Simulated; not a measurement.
**Au_Mg (−1) in a 72-atom cell of MgF2 (P4_2/mnm)**

One charge state (−1) of a substitutional impurity in MgF2 (P4_2/mnm), run in a cell of 72 host atoms with 1 Mg taken out and 1 Au put in.

Calculated with an electronic-structure code; plane-wave PAW DFT, PBEsol; relaxation and single points of a defect supercell at fixed charge in a uniform background.

### Step 1. Starting point

The cell holds 72 atoms: 23 Mg, 48 F and 1 Au. Cell: a = 9.279 Å, b = 9.279 Å, c = 9.191 Å, α = 90.0°, β = 90.0°, γ = 90.0°. It derives from MgF2 (space group P4_2/mnm). Nearest the centre at fractional (0.500, 0.500, 0.667): Au68 at 0.00 Å, F15 at 1.99 Å, F71 at 1.99 Å, F28 at 2.00 Å, F54 at 2.00 Å, F34 at 2.00 Å, F48 at 2.00 Å, Mg62 at 3.06 Å. The cell carries charge −1.

Structure file:

```xyz
72
Lattice="9.2787 0.0000 0.0000 0.0000 9.2787 0.0000 0.0000 0.0000 9.1909" Properties=species:S:1:pos:R:3 pbc="T T T"
Mg    2.3197    2.3197    1.5318
Mg    0.0000    0.0000    0.0000
F     3.2315    3.2315    0.0000
F     3.7276    0.9118    1.5318
F     1.4079    1.4079    0.0000
F     0.9118    3.7276    1.5318
Mg    2.3197    2.3197    4.5955
Mg    0.0000    0.0000    3.0636
F     3.2315    3.2315    3.0636
F     3.7276    0.9118    4.5955
F     1.4079    1.4079    3.0636
F     0.9118    3.7276    4.5955
Mg    2.3197    2.3197    7.6591
Mg    0.0000    0.0000    6.1273
F     3.2315    3.2315    6.1273
F     3.7276    0.9118    7.6591
F     1.4079    1.4079    6.1273
F     0.9118    3.7276    7.6591
Mg    2.3197    6.9591    1.5318
Mg    0.0000    4.6394    0.0000
F     3.2315    7.8709    0.0000
F     3.7276    5.5512    1.5318
F     1.4079    6.0472    0.0000
F     0.9118    8.3669    1.5318
Mg    2.3197    6.9591    4.5955
Mg    0.0000    4.6394    3.0636
F     3.2315    7.8709    3.0636
F     3.7276    5.5512    4.5955
F     1.4079    6.0472    3.0636
F     0.9118    8.3669    4.5955
Mg    2.3197    6.9591    7.6591
Mg    0.0000    4.6394    6.1273
F     3.2315    7.8709    6.1273
F     3.7276    5.5512    7.6591
F     1.4079    6.0472    6.1273
F     0.9118    8.3669    7.6591
Mg    6.9591    2.3197    1.5318
Mg    4.6394    0.0000    0.0000
F     7.8709    3.2315    0.0000
F     8.3669    0.9118    1.5318
F     6.0472    1.4079    0.0000
F     5.5512    3.7276    1.5318
Mg    6.9591    2.3197    4.5955
Mg    4.6394    0.0000    3.0636
F     7.8709    3.2315    3.0636
F     8.3669    0.9118    4.5955
F     6.0472    1.4079    3.0636
F     5.5512    3.7276    4.5955
Mg    6.9591    2.3197    7.6591
Mg    4.6394    0.0000    6.1273
F     7.8709    3.2315    6.1273
F     8.3669    0.9118    7.6591
F     6.0472    1.4079    6.1273
F     5.5512    3.7276    7.6591
Mg    6.9591    6.9591    1.5318
Mg    4.6394    4.6394    0.0000
F     7.8709    7.8709    0.0000
F     8.3669    5.5512    1.5318
F     6.0472    6.0472    0.0000
F     5.5512    8.3669    1.5318
Mg    6.9591    6.9591    4.5955
Mg    4.6394    4.6394    3.0636
F     7.8709    7.8709    3.0636
F     8.3669    5.5512    4.5955
F     6.0472    6.0472    3.0636
F     5.5512    8.3669    4.5955
Mg    6.9591    6.9591    7.6591
Au    4.6394    4.6394    6.1273
F     7.8709    7.8709    6.1273
F     8.3669    5.5512    7.6591
F     6.0472    6.0472    6.1273
F     5.5512    8.3669    7.6591
```

Known beforehand: the electronic dielectric constant, (2.03, 2.03, 2.06), and the static one, (5.73, 5.73, 4.84), from a response run on this crystal (DFPT, PBEsol) at that run's own cell.

The cell's shortest repeat is 9.2 Å.

### Step 2. Relaxing the atoms, PBEsol

Each atom starts 0.05 Å or so off its site in a random direction: a symmetric start keeps its symmetry, and would miss off-centre moves and Jahn–Teller distortions. Forces are taken at one point at (¼, ¼, ¼). The cell holds 1 electron more than the neutral one, with a uniform background that keeps it neutral on the whole.

qm1.relax/input.yaml reads:

```yaml
crystal:
  lattice:
    - [4.63936861, 0.0, 0.0]
    - [0.0, 4.63936861, 0.0]
    - [0.0, 0.0, 3.06364118]
  atoms:
    - { symbol: Mg, position: [0.5, 0.5, 0.5] }
    - { symbol: Mg, position: [0.0, 0.0, 0.0] }
    - { symbol: F, position: [0.69653738, 0.69653738, 0.0] }
    - { symbol: F, position: [0.80346262, 0.19653738, 0.5] }
    - { symbol: F, position: [0.30346262, 0.30346262, 0.0] }
    - { symbol: F, position: [0.19653738, 0.80346262, 0.5] }
  supercell: [2, 2, 3]
  defects: [{ substitution: { at: 67, symbol: Au } }]
total_charge: -1
basis:
  ecutwfc: 420
  xc_grid: 2
hamiltonian:
  xc: pbesol
  pseudopotentials: { kind: paw, paw: { folder: soft_1 }, xc_functional: pbe }
kpoints:
  mp_grid: { grid: [1, 1, 1], shift: [0.25, 0.25, 0.25] }
scf:
  occupations: { method: fixed }
  max_iter: 60
output:
  forces: true
  charged_corrections: { epsilon: [2.03, 2.03, 2.06], static_epsilon: [5.73, 5.73, 4.84] }
relax:
  f_tol: 0.02
  max_steps: 80
  random_displacement: { amplitude: 0.05, seed: 6370 }
checkpoint:
  write: "../qm1.relax.run"
  compress: false
  write_wavefunctions: true
  write_every: 100000
```

Launch:

```bash
> dft run input.yaml --threads 4 --pin off --max-ram 15073MiB --backend cpu --events-out ev --progress --plain --runs-dir out
```

Numbers of over 12 decimals in the logs are rounded to 6 here.

The program printed:

```text
[... repeated set-up lines and file paths are left out, and long positions are rounded to six places ...]
Engine: dft, aarch64-unknown-linux-gnu
Pseudopotentials: kind: paw
Pseudopotential: Mg, paw, valence charge 10, recommended cutoff 420 eV (normal), soft_1/Mg.paw
Pseudopotential: F, paw, valence charge 7, recommended cutoff 420 eV (normal), soft_1/F.paw
Pseudopotential: Au, paw, valence charge 19, recommended cutoff 420 eV (normal), soft_1/Au.paw
Functional definition: PBEsol
  exchange = pbesol_x
  correlation = pbesol_c
Crystal: 72 atoms, lattice volume = 791.292 Å³
Basis set: ecut = 420 eV, 15483 PW (Γ), exchange–correlation on 128×128×128 points (8 copies of the dense FFT grid, shifted against one another)
Bands: 365, of which v1, the nominal top of the filled ones, is band 293 counted from 1 (292 counted from 0)
Symmetry: 1 space group operations
k-points: 1
Non-local potential: Mg, projectors of the file, l = 0: 3, l = 1: 2, l = 2: 1
Non-local potential: F, projectors of the file, l = 0: 2, l = 1: 2, l = 2: 1
Non-local potential: Au, projectors of the file, l = 0: 3, l = 1: 2, l = 2: 2, l = 3: 1
PAW form: soft (Blöchl's): semilocal exchange-correlation on the pseudo side does not see the compensation charge
PAW frozen core: Mg, regenerated for the run's functional, and the local potential with it (the file was generated under x = pbe(κ = 0.804, μ = 0.219515), c = pbe(β = 0.066725))
PAW frozen core: F, regenerated for the run's functional, and the local potential with it (the file was generated under x = pbe(κ = 0.804, μ = 0.219515), c = pbe(β = 0.066725))
PAW frozen core: Au, regenerated for the run's functional, and the local potential with it (the file was generated under x = pbe(κ = 0.804, μ = 0.219515), c = pbe(β = 0.066725))
PAW one-centre angular grid: Mg, 110 points (default); XC on 64 Gauss nodes
PAW one-centre angular grid: F, 110 points (default); XC on 64 Gauss nodes
PAW one-centre angular grid: Au, 590 points (default); XC on 64 Gauss nodes
Initial density: superposition of atomic densities (chi_scale 0.1, normalization cell, long waves kept (reshape's long-wave potential 0.12 eV rms))
Initial wavefunctions: pseudopotential atomic-orbital guess
Functional: x = pbesol(κ = 0.804, μ = 0.123457), c = pbesol(β = 0.046)
SCF iter   1: F=—  HF=-95532.134514 eV  |F-HF|=—  |Δ(HF+E_count)|=         —  Δρ=1.18e-1  dr2=7.68e1  ethr=3.10e-3  ⟨swp⟩=5.0  Hψ=1087  notcnv=0  defer=69
preconditioner: auto → Resta (q_TF=auto, 2.595 Å⁻¹)  ε∞=3.1  [insulator: Δε(μ)=1.911 eV  Ē_g=18.171 eV  n_scr=250 (ndim 8)  ℏωp=26.2 eV  f_vac=0.006  ε∞_Penn≈3.1]
SCF iter   2: F=—  HF=-95508.970158 eV  |F-HF|=—  |Δ(HF+E_count)|=    2.32e1  Δρ=5.54e-2  dr2=2.76e1  ethr=3.10e-3  ⟨swp⟩=3.0  Hψ=691  notcnv=0  defer=68
SCF iter   3: F=—  HF=-95509.779558 eV  |F-HF|=—  |Δ(HF+E_count)|=   8.09e-1  Δρ=3.58e-2  dr2=1.36e1  ethr=3.10e-3  ⟨swp⟩=2.0  Hψ=664  notcnv=0  defer=68
SCF iter   4: F=—  HF=-95506.710381 eV  |F-HF|=—  |Δ(HF+E_count)|=    3.07e0  Δρ=1.71e-2  dr2=3.80e0  ethr=2.32e-3  ⟨swp⟩=2.0  Hψ=664  notcnv=0  defer=68
SCF iter   5: F=—  HF=-95505.670778 eV  |F-HF|=—  |Δ(HF+E_count)|=    1.04e0  Δρ=5.94e-3  dr2=3.59e-1  ethr=6.48e-4  ⟨swp⟩=2.0  Hψ=664  notcnv=0  defer=68
SCF iter   6: F=—  HF=-95506.149527 eV  |F-HF|=—  |Δ(HF+E_count)|=   4.79e-1  Δρ=3.41e-2  dr2=1.61e1  ethr=6.13e-5  ⟨swp⟩=3.0  Hψ=688  notcnv=0  defer=70
SCF iter   7: F=—  HF=-95505.885091 eV  |F-HF|=—  |Δ(HF+E_count)|=   2.64e-1  Δρ=8.15e-3  dr2=1.02e0  ethr=6.13e-5  ⟨swp⟩=5.0  Hψ=603  notcnv=0  defer=70
SCF iter   8: F=—  HF=-95505.754311 eV  |F-HF|=—  |Δ(HF+E_count)|=   1.31e-1  Δρ=6.27e-3  dr2=6.05e-1  ethr=6.13e-5  ⟨swp⟩=2.0  Hψ=398  notcnv=0  defer=70
SCF iter   9: F=—  HF=-95505.680762 eV  |F-HF|=—  |Δ(HF+E_count)|=   7.35e-2  Δρ=4.81e-3  dr2=3.21e-1  ethr=6.13e-5  ⟨swp⟩=3.0  Hψ=305  notcnv=0  defer=70
SCF iter  10: F=—  HF=-95505.655981 eV  |F-HF|=—  |Δ(HF+E_count)|=   2.48e-2  Δρ=3.96e-3  dr2=2.13e-1  ethr=5.48e-5  ⟨swp⟩=2.0  Hψ=392  notcnv=0  defer=70
SCF iter  11: F=—  HF=-95505.888478 eV  |F-HF|=—  |Δ(HF+E_count)|=   2.32e-1  Δρ=3.29e-2  dr2=1.52e1  ethr=3.64e-5  ⟨swp⟩=3.0  Hψ=594  notcnv=0  defer=70  recentre
SCF iter  12: F=—  HF=-95505.639581 eV  |F-HF|=—  |Δ(HF+E_count)|=   2.49e-1  Δρ=3.00e-3  dr2=1.22e-1  ethr=3.64e-5  ⟨swp⟩=2.0  Hψ=662  notcnv=0  defer=70
SCF iter  13: F=—  HF=-95505.644181 eV  |F-HF|=—  |Δ(HF+E_count)|=   4.60e-3  Δρ=3.32e-3  dr2=1.63e-1  ethr=2.08e-5  ⟨swp⟩=1.0  Hψ=297  notcnv=0  defer=68
SCF iter  14: F=—  HF=-95505.634961 eV  |F-HF|=—  |Δ(HF+E_count)|=   9.22e-3  Δρ=2.59e-3  dr2=8.67e-2  ethr=2.08e-5  ⟨swp⟩=2.0  Hψ=301  notcnv=0  defer=68
SCF iter  15: F=—  HF=-95505.634512 eV  |F-HF|=—  |Δ(HF+E_count)|=   4.49e-4  Δρ=2.60e-3  dr2=9.36e-2  ethr=1.48e-5  ⟨swp⟩=1.0  Hψ=297  notcnv=0  defer=68
SCF iter  16: F=—  HF=-95505.630326 eV  |F-HF|=—  |Δ(HF+E_count)|=   4.19e-3  Δρ=2.01e-3  dr2=5.36e-2  ethr=1.48e-5  ⟨swp⟩=2.0  Hψ=298  notcnv=0  defer=68
SCF iter  17: F=—  HF=-95505.631167 eV  |F-HF|=—  |Δ(HF+E_count)|=   8.41e-4  Δρ=2.33e-3  dr2=7.75e-2  ethr=9.15e-6  ⟨swp⟩=1.0  Hψ=297  notcnv=0  defer=68
SCF iter  18: F=—  HF=-95505.628520 eV  |F-HF|=—  |Δ(HF+E_count)|=   2.65e-3  Δρ=1.48e-3  dr2=2.47e-2  ethr=9.15e-6  ⟨swp⟩=2.0  Hψ=298  notcnv=0  defer=68
SCF iter  19: F=—  HF=-95505.627661 eV  |F-HF|=—  |Δ(HF+E_count)|=   8.59e-4  Δρ=1.30e-3  dr2=1.96e-2  ethr=4.21e-6  ⟨swp⟩=2.0  Hψ=298  notcnv=0  defer=68
SCF iter  20: F=—  HF=-95505.627763 eV  |F-HF|=—  |Δ(HF+E_count)|=   1.02e-4  Δρ=2.20e-3  dr2=6.05e-2  ethr=3.34e-6  ⟨swp⟩=2.0  Hψ=301  notcnv=0  defer=68  recentre
SCF iter  21: F=—  HF=-95505.627815 eV  |F-HF|=—  |Δ(HF+E_count)|=   5.22e-5  Δρ=2.23e-3  dr2=6.27e-2  ethr=3.34e-6  ⟨swp⟩=1.0  Hψ=297  notcnv=0  defer=68
SCF iter  22: F=—  HF=-95505.635113 eV  |F-HF|=—  |Δ(HF+E_count)|=   7.30e-3  Δρ=2.54e-2  dr2=8.81e0  ethr=3.34e-6  ⟨swp⟩=2.0  Hψ=301  notcnv=0  defer=69  recentre
SCF iter  23: F=—  HF=-95505.626773 eV  |F-HF|=—  |Δ(HF+E_count)|=   8.34e-3  Δρ=7.70e-4  dr2=7.59e-3  ethr=3.34e-6  ⟨swp⟩=2.0  Hψ=662  notcnv=0  defer=68
SCF iter  24: F=—  HF=-95505.643261 eV  |F-HF|=—  |Δ(HF+E_count)|=   1.65e-2  Δρ=2.98e-2  dr2=1.24e1  ethr=1.29e-6  ⟨swp⟩=2.0  Hψ=568  notcnv=0  defer=68
SCF iter  25: F=—  HF=-95505.638410 eV  |F-HF|=—  |Δ(HF+E_count)|=   4.85e-3  Δρ=2.78e-2  dr2=1.07e1  ethr=1.29e-6  ⟨swp⟩=1.0  Hψ=297  notcnv=0  defer=68
SCF iter  26: F=—  HF=-95505.628844 eV  |F-HF|=—  |Δ(HF+E_count)|=   9.57e-3  Δρ=1.07e-3  dr2=1.58e-2  ethr=1.29e-6  ⟨swp⟩=2.0  Hψ=568  notcnv=0  defer=68
[...]
SCF iter  38: F=—  HF=-95505.627987 eV  |F-HF|=—  |Δ(HF+E_count)|=   1.83e-3  Δρ=7.97e-4  dr2=8.81e-3  ethr=2.65e-7  ⟨swp⟩=2.0  Hψ=566  notcnv=0  defer=70
SCF iter  39: F=—  HF=-95505.627877 eV  |F-HF|=—  |Δ(HF+E_count)|=   1.11e-4  Δρ=5.83e-4  dr2=4.54e-3  ethr=2.65e-7  ⟨swp⟩=2.0  Hψ=299  notcnv=0  defer=70
SCF iter  40: F=—  HF=-95505.627863 eV  |F-HF|=—  |Δ(HF+E_count)|=   1.34e-5  Δρ=2.95e-4  dr2=1.11e-3  ethr=2.65e-7  ⟨swp⟩=1.0  Hψ=297  notcnv=0  defer=70
SCF iter  41: F=—  HF=-95505.627857 eV  |F-HF|=—  |Δ(HF+E_count)|=   6.36e-6  Δρ=1.19e-4  dr2=1.99e-4  ethr=1.90e-7  ⟨swp⟩=1.0  Hψ=297  notcnv=0  defer=70
SCF iter  42: F=—  HF=-95505.627856 eV  |F-HF|=—  |Δ(HF+E_count)|=   1.55e-6  Δρ=9.93e-5  dr2=1.36e-4  ethr=3.39e-8  ⟨swp⟩=1.0  Hψ=297  notcnv=0  defer=70
SCF iter  43: F=—  HF=-95505.627855 eV  |F-HF|=—  |Δ(HF+E_count)|=   4.38e-7  Δρ=1.17e-4  dr2=1.94e-4  ethr=2.31e-8  ⟨swp⟩=1.0  Hψ=297  notcnv=0  defer=70
SCF iter  44: F=—  HF=-95505.627853 eV  |F-HF|=—  |Δ(HF+E_count)|=   1.70e-6  Δρ=3.86e-5  dr2=2.14e-5  ethr=2.31e-8  ⟨swp⟩=1.0  Hψ=297  notcnv=0  defer=70
SCF iter  45: F=-95505.627852 eV  HF=-95505.627853 eV  |F-HF|=1.48e-6  |Δ(HF+E_count)|=   3.20e-7  Δρ=1.05e-5  dr2=1.61e-6  ethr=1.71e-9  ⟨swp⟩=2.0  Hψ=748  notcnv=0
SCF 1 converged in 45 iterations: F = -95505.627852 eV  dr2 = 1.61e-6
  greatest PAW one-centre occupation: 1.001 electrons in one spin orbital (limit 2), on the Au atom at site 67 (counted from 0), in its partial waves of l = 1
relax step   1: F+E_penalty+E_count = -95505.62785164 eV  Δ(F+E_penalty+E_count) = +0.000e0 eV  max|allowed force component| = 5.525e0 eV/Å  Δτ_max = 0.0000 Å  (45 SCF iters, dr2 threshold 1.00e-5 eV, accepted)
[... the SCF cycles and remarks between the steps are left out from here to the last step ...]
relax step   2: F+E_penalty+E_count = -95510.29265624 eV  Δ(F+E_penalty+E_count) = -4.665e0 eV  max|allowed force component| = 2.463e0 eV/Å  Δτ_max = 0.1966 Å  (6 SCF iters, dr2 threshold 1.00e-4 eV, accepted)
relax step   3: F+E_penalty+E_count = -95511.80495263 eV  Δ(F+E_penalty+E_count) = -1.512e0 eV  max|allowed force component| = 7.351e-1 eV/Å  Δτ_max = 0.2000 Å  (6 SCF iters, dr2 threshold 1.00e-4 eV, accepted)
relax step   4: F+E_penalty+E_count = -95512.08971668 eV  Δ(F+E_penalty+E_count) = -2.848e-1 eV  max|allowed force component| = 2.667e-1 eV/Å  Δτ_max = 0.1708 Å  (6 SCF iters, dr2 threshold 4.82e-5 eV, accepted)
relax step   5: F+E_penalty+E_count = -95512.12265706 eV  Δ(F+E_penalty+E_count) = -3.294e-2 eV  max|allowed force component| = 9.631e-2 eV/Å  Δτ_max = 0.0554 Å  (6 SCF iters, dr2 threshold 6.34e-6 eV, accepted)
relax step   6: F+E_penalty+E_count = -95512.12424122 eV  Δ(F+E_penalty+E_count) = -1.584e-3 eV  max|allowed force component| = 1.588e-2 eV/Å  Δτ_max = 0.0057 Å  (5 SCF iters, dr2 threshold 1.21e-6 eV, accepted)
iter 1 solved again at ethr=6.42e-11 eV; its pass at ethr=3.10e-3 eV (dr2=3.76e-7 eV) is discarded
SCF iter   1: F=—  HF=-95512.124412 eV  |F-HF|=—  |Δ(HF+E_count)|=         —  Δρ=8.67e-6  dr2=3.77e-7  ethr=6.42e-11  ⟨swp⟩=1.0  Hψ=893  notcnv=0  defer=67
SCF iter   2: F=—  HF=-95512.124241 eV  |F-HF|=—  |Δ(HF+E_count)|=   1.71e-4  Δρ=4.47e-6  dr2=1.07e-7  ethr=6.42e-11  ⟨swp⟩=2.0  Hψ=591  notcnv=0  defer=67
SCF iter   3: F=-95512.124241 eV  HF=-95512.124241 eV  |F-HF|=5.33e-9  |Δ(HF+E_count)|=   6.16e-8  Δρ=2.09e-6  dr2=2.94e-8  ethr=1.71e-11  ⟨swp⟩=3.0  Hψ=950  notcnv=0
SCF 7 converged in 3 iterations: F = -95512.124241 eV  dr2 = 2.94e-8
relax step   7: F+E_penalty+E_count = -95512.12424132 eV  Δ(F+E_penalty+E_count) = -1.059e-7 eV  max|allowed force component| = 1.596e-2 eV/Å  Δτ_max = 0.0000 Å  (3 SCF iters, accepted)
NSCF: frozen V_eff on 1 k-points
the band table was solved once a step of the walk had ended and its energy, with any forces and stress, was formed, with the checks that follow a solve (1509 applications of the Hamiltonian). They found nothing against the state; [...]
SCF converged after 3 iterations
Free energy (F): -95512.124241 eV
Harris-Foulkes:  -95512.124241 eV  (|F-HF|=5.33e-9)
Internal energy: -95512.124241 eV  (E = F + TS)
E sigma→0 (E₀):  -95512.124241 eV
Fermi energy:    6.480827 eV
--- Per-component energies (eV) ---
  E_band       = -9828.417450
  E_kinetic    = 11779.445604
  E_local      = -66951.150116  (includes V_loc(G=0)·N_el)
  E_nonlocal   = 8803.815239
  E_hartree    = 23604.801684
  E_xc         = -4503.027143
  E_vxc        = -5800.939282  (∫ρ·V_xc dr)
  E_paw        = -25778.373559  (= ΣΔE_a)
  E_vpaw       = -4869.225936  (= ΣTr[D̂ρ^β])
  E_aug_tail   = 0.030475  (compensation charges beyond the density's cutoff)
  E_ewald      = -42471.367034
  E_core_change = 3.700608  (= ΣΔE_core)
  E_smearing   = -0.000000  (= −TS)
  E_closure    = 0.000000  (closes the sum)
  E_deformation_potential = -13.067465  (in the stress; not in F)
  Σ components = -95512.124241   (vs F -95512.124241, Δ=0.00e0)
--- Forces (eV/Å), atoms counted from 1 ---
  atom   1  Mg     0.00323813     0.00171447    -0.00026766
  atom   2  Mg    -0.00013495    -0.00049539     0.00264242
  [... 12 atoms left out ...]
  atom  15  F      0.00173787     0.00093506    -0.00098730
  [... 12 atoms left out ...]
  atom  28  F     -0.00156224     0.00161388    -0.00262848
  [... 5 atoms left out ...]
  atom  34  F     -0.00083279     0.00073030     0.00469548
  atom  35  F     -0.00272326     0.00270215     0.00034815
  [... 12 atoms left out ...]
  atom  48  F      0.00069132    -0.00079533    -0.00186598
  [... 5 atoms left out ...]
  atom  54  F      0.00124356    -0.00108437     0.00233633
  [... 1 atom left out ...]
  atom  56  Mg     0.00070626     0.00029593    -0.01518596
  [... 5 atoms left out ...]
  atom  62  Mg     0.00155449    -0.00125957     0.01596020
  [... 5 atoms left out ...]
  atom  68  Au    -0.00216362     0.00178231    -0.00198816
  [... 2 atoms left out ...]
  atom  71  F     -0.00094795    -0.00165499    -0.00034906
  [... 1 atom left out ...]
  max |Σ_I F_I| component: 2.09e-5 eV/Å
--- Charged-cell corrections in eV (Makov–Payne, q = -1.000 e, ε = [5.730, 5.730, 4.840]) ---
  F (periodic)     = -95512.124241  (uncorrected; the corrections below are reported, never added to it)
  E_corr1          = +0.406973  (monopole, q²α_M/2ε̄L, of the cell on which ε is isotropic)
  F Makov-Payne    = -95511.717269  (F + E_corr1; no measured alignment; for a localised charge, not one spread in a band: unchecked)
  no potential alignment in this run, which stands beside a crystal: run the host's input off dft write-host-input, and read the two finished runs by dft place-levels (neither reads a slab, a wire or a sheet, whose cell leaves a vacuum)
--- Band table (eV) ---
  k-point 0: bands = ["-96.3969", "-68.1653", "-68.1651", "-68.1085", [... 357 left out ...] "18.1134", "18.1449", "18.2282", "18.2337"]
--- Relaxed structure (7 steps of the walk, 7 accepted, 0 SCFs on fresh bases) ---
  F+E_penalty+E_count = -95512.12424132 eV   max|allowed force component| = 1.596e-2 eV/Å
  atoms:
    - { symbol: Mg, position: [0.250524, 0.250728, 0.166755] }
    - { symbol: Mg, position: [-0.000432, -0.000237, 0.001666] }
    [... 12 atoms left out ...]
    - { symbol: F, position: [0.333803, 0.334130, 0.666756] }
    [... 12 atoms left out ...]
    - { symbol: F, position: [0.385228, 0.614320, 0.457641] }
    [... 5 atoms left out ...]
    - { symbol: F, position: [0.385118, 0.614223, 0.875824] }
    - { symbol: F, position: [0.148848, 0.654350, 0.666729] }
    [... 12 atoms left out ...]
    - { symbol: F, position: [0.614364, 0.385221, 0.456813] }
    [... 5 atoms left out ...]
    - { symbol: F, position: [0.614244, 0.385064, 0.876672] }
    [... 1 atom left out ...]
    - { symbol: Mg, position: [0.499455, 0.499857, 0.002833] }
    [... 5 atoms left out ...]
    - { symbol: Mg, position: [0.499474, 0.499900, 0.330630] }
    [... 5 atoms left out ...]
    - { symbol: Au, position: [0.500408, 0.498833, 0.666771] }
    [... 2 atoms left out ...]
    - { symbol: F, position: [0.665175, 0.665436, 0.666731] }
    [... 1 atom left out ...]
```

The job ended after 2 min (4 threads of Arm Neoverse V1, shared host; peak memory 1.9 GiB).

Step by step:

```
step  energy less that of the first step (eV)  largest force component (eV/Å)
   1                                   0.0000                          5.5253
   2                                  -4.6648                          2.4626
   3                                  -6.1771                          0.7351
   4                                  -6.4619                          0.2667
   5                                  -6.4948                          0.0963
   6                                  -6.4964                          0.0159
   7                                  -6.4964                          0.0160
```

The atoms that moved most (Å, from the sites as typed, ahead of the random displacement, the mean shift of all atoms taken out):

```
atom      dx      dy      dz  length
 F54   0.152  -0.152   0.398   0.452
 F48   0.153  -0.151  -0.398   0.452
 F28  -0.149   0.151  -0.390   0.444
 F34  -0.150   0.150   0.390   0.444
 F15  -0.130  -0.129   0.000   0.183
 F71   0.128   0.130   0.000   0.182
 F45   0.124  -0.089  -0.034   0.156
 F41   0.089  -0.124   0.034   0.156
```

The largest force component ends at 0.0160 eV/Å, within the tolerance of 0.02 eV/Å. The energy fell by 6.50 eV, counted from the randomly displaced start.

Neighbours of Au68 at the end:

```
atom  distance (Å)
 F15         2.174
 F71         2.174
 F54         2.440
 F48         2.440
 F34         2.446
 F28         2.446
Mg56         3.089
Mg62         3.089
```

[end of part 1 of 2]

[Logs are printed without paths, hosts, clocks, repeated set-up lines and the standing remarks that a program may print on its own settings, such as how far it seeks lower states.]

[Hosts, paths, dates, database ids (printed as entryN), source tags and the programs' standing remarks are cut or masked in the printed files.]

[A defect's name tells the site on which it was built; relaxed atoms can leave that site.]

[For some hosts the program warned that the k-mesh of the response run may be too coarse for force constants and the static dielectric constant; such warnings are not shown here.]
